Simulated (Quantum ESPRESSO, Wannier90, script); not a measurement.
# VS2: a test of exchange couplings that could not be completed, part 2 of 2

Aim: exchange couplings of VS2 from a Wannier model, and a test of them on the energies of other orders.

Quantum ESPRESSO, Wannier90 and TB2J; PBE with U = 3.2 eV on V, plane waves, collinear spins.

So far. Step 2 (Self-consistent run): The run ends ferromagnetic, in the typed pattern.

### Step 8. Order ferro +

Level of this step: PBE+U plane-wave DFT, collinear spins, PseudoDojo norm-conserving scalar-relativistic potentials (Quantum ESPRESSO).

order.in

```
&control
  calculation = 'scf', prefix = 'w', outdir = './tmp', pseudo_dir = './pseudo'
/
&system
  ibrav = 0, nat = 3, ntyp = 2
  ecutwfc = 71
  occupations = 'smearing', smearing = 'fd', degauss = 0.003675
  nspin = 2
  starting_magnetization(1) = 0.231
/
&electrons
  conv_thr = 1e-07, mixing_beta = 0.25, mixing_mode = 'local-TF', electron_maxstep = 100
/
CELL_PARAMETERS angstrom
 3.26966523 0.00000000 0.00000000
 -1.63483261 2.83161315 0.00000000
 0.00000000 0.00000000 5.93307177
ATOMIC_SPECIES
 V 1.0 V.upf
 S 1.0 S.upf
ATOMIC_POSITIONS crystal
 V 0.00000000 0.00000000 0.00000000
 S 0.66666667 0.33333333 0.76062333
 S 0.33333333 0.66666667 0.23937667
K_POINTS automatic
 11 11 5 0 0 0
HUBBARD ortho-atomic
 U V-3d 3.2
```

Started as:

```
> OMP_NUM_THREADS=1 mpirun -n 4 pw.x -nk 4 -in order.in > order.out
```

The program printed:

```text
[excerpt: banner, timings and solver notes left out]
[banner, memory and clock lines left out]
     bravais-lattice index     =            0
     lattice parameter (alat)  =       6.1788  a.u.
     unit-cell volume          =     370.6922 (a.u.)^3
     number of atoms/cell      =            3
     number of atomic types    =            2
     number of electrons       =        25.00
[...]
ewald contribution        =    -107.71793824 Ry
     Hubbard energy            =       0.21364277 Ry
     total magnetization       =     1.02 Bohr mag/cell
     absolute magnetization    =     1.92 Bohr mag/cell
     convergence has been achieved in  18 iterations
     XML data file, charge density, pseudopotentials, collected wavefunctions
                                        0.00s GPU  (    2014 calls)
     Hubbard U routines
     Hubbard U routines
[key lines of the parts left out:]
!    total energy              =    -191.71674959 Ry
the Fermi energy is     8.3474 ev
```

Run time: 34 s. Hardware: 4 MPI ranks of AMD EPYC 9R14 (Zen 4), shared host; 2.3 min of CPU time.

The run ends ferromagnetic, with a largest moment of 1.24 μB and -0.019 eV an atom from the first run.

### Step 9. Order antiferro q=(0,1/2,1/2) +−

order.in

```
&control
  calculation = 'scf', prefix = 'w', outdir = './tmp', pseudo_dir = './pseudo'
/
&system
  ibrav = 0, nat = 6, ntyp = 3
  ecutwfc = 71
  occupations = 'smearing', smearing = 'fd', degauss = 0.003675
  nspin = 2
  starting_magnetization(1) = 0.231
  starting_magnetization(2) = -0.231
/
&electrons
  conv_thr = 1e-07, mixing_beta = 0.25, mixing_mode = 'local-TF', electron_maxstep = 100
/
CELL_PARAMETERS angstrom
 3.26966523 0.00000000 0.00000000
 -3.26966523 5.66322630 0.00000000
 -1.63483261 2.83161315 5.93307177
ATOMIC_SPECIES
 V1 1.0 V.upf
 V2 1.0 V.upf
 S 1.0 S.upf
ATOMIC_POSITIONS crystal
 V1 0.00000000 0.00000000 0.00000000
 V2 0.00000000 0.50000000 0.00000000
 S 0.66666667 0.78635500 0.76062333
 S 0.66666667 0.28635500 0.76062333
 S 0.33333333 0.21364500 0.23937667
 S 0.33333333 0.71364500 0.23937667
K_POINTS automatic
 11 11 11 0 0 0
HUBBARD ortho-atomic
 U V1-3d 3.2
 U V2-3d 3.2
```

The program printed:

```text
[excerpt: banner, timings and solver notes left out]
[banner, memory and clock lines left out]
     bravais-lattice index     =            0
     lattice parameter (alat)  =       6.1788  a.u.
     unit-cell volume          =     741.3843 (a.u.)^3
     number of atoms/cell      =            6
     number of atomic types    =            3
     number of electrons       =        50.00
[...]
ewald contribution        =    -215.43587648 Ry
     Hubbard energy            =       0.39404911 Ry
     total magnetization       =     0.00 Bohr mag/cell
     absolute magnetization    =     3.50 Bohr mag/cell
     convergence has been achieved in  22 iterations
     XML data file, charge density, pseudopotentials, collected wavefunctions
                                        0.00s GPU  (   23779 calls)
     Hubbard U routines
     Hubbard U routines
[key lines of the parts left out:]
!    total energy              =    -383.43824344 Ry
the Fermi energy is     7.9099 ev
```

The job ended after 19 min (4 MPI ranks; 75 min of CPU time).

The run ends antiferromagnetic, with a largest moment of 1.35 μB and -0.030 eV an atom from the first run.

### Step 10. Order antiferro q=(0,0,1/2) +−

This run holds the same structure in another cell (b 6.539 → 3.270 Å, c 6.774 → 11.866 Å, α 61.1 → 90.0°, β 104.0 → 90.0°).

order.in: that of step 9 with these lines changed.

```diff
@@ -16,4 +16,4 @@
  3.26966523 0.00000000 0.00000000
- -3.26966523 5.66322630 0.00000000
- -1.63483261 2.83161315 5.93307177
+ -1.63483261 2.83161315 0.00000000
+ 0.00000000 0.00000000 11.86614354
 ATOMIC_SPECIES
@@ -24,9 +24,9 @@
  V1 0.00000000 0.00000000 0.00000000
- V2 0.00000000 0.50000000 0.00000000
- S 0.66666667 0.78635500 0.76062333
- S 0.66666667 0.28635500 0.76062333
- S 0.33333333 0.21364500 0.23937667
- S 0.33333333 0.71364500 0.23937667
+ V2 0.00000000 0.00000000 0.50000000
+ S 0.66666667 0.33333333 0.38031167
+ S 0.66666667 0.33333333 0.88031167
+ S 0.33333333 0.66666667 0.11968834
+ S 0.33333333 0.66666667 0.61968833
 K_POINTS automatic
- 11 11 11 0 0 0
+ 11 11 3 0 0 0
 HUBBARD ortho-atomic
```

The program printed:

```text
[excerpt: banner, timings and solver notes left out]
[banner, memory and clock lines left out]
     bravais-lattice index     =            0
     lattice parameter (alat)  =       6.1788  a.u.
     unit-cell volume          =     741.3843 (a.u.)^3
     number of atoms/cell      =            6
     number of atomic types    =            3
     number of electrons       =        50.00
[...]
ewald contribution        =    -215.43587362 Ry
     Hubbard energy            =       0.45290783 Ry
     total magnetization       =    -0.00 Bohr mag/cell
     absolute magnetization    =     4.38 Bohr mag/cell
     convergence has been achieved in  27 iterations
     XML data file, charge density, pseudopotentials, collected wavefunctions
                                        0.00s GPU  (    2833 calls)
     Hubbard U routines
     Hubbard U routines
[key lines of the parts left out:]
!    total energy              =    -383.42540309 Ry
the Fermi energy is     8.1098 ev
```

It took 2.6 min on 4 MPI ranks; 10 min of CPU time.

The run ends antiferromagnetic, with a largest moment of 1.36 μB and -0.001 eV an atom from the first run.

### Step 11. Results

| Item | Value |
| --- | --- |
| test of the couplings | not completed |

The rerun of the first order ended in another state than the one about which the couplings were taken, so the energies have no common zero.

[Logs and program files are shortened in this print: banners, set-up blocks, solver, clock and traceback lines can be left out without a mark of their own.]

[Logs are printed without paths, hosts, clocks, repeated set-up lines and the standing remarks that a program may print on its own settings, such as how far it seeks lower states.]

[Hosts, paths, dates, database ids (printed as entryN), source tags and the programs' standing remarks are cut or masked in the printed files.]

[Where a cell is said to come from a database of computed structures, the database is the Materials Project.]

[Lattice constants of own cells that a recipe calls measured were typed without a cited source.]

[This study's Quantum ESPRESSO runs used version 7.5.]
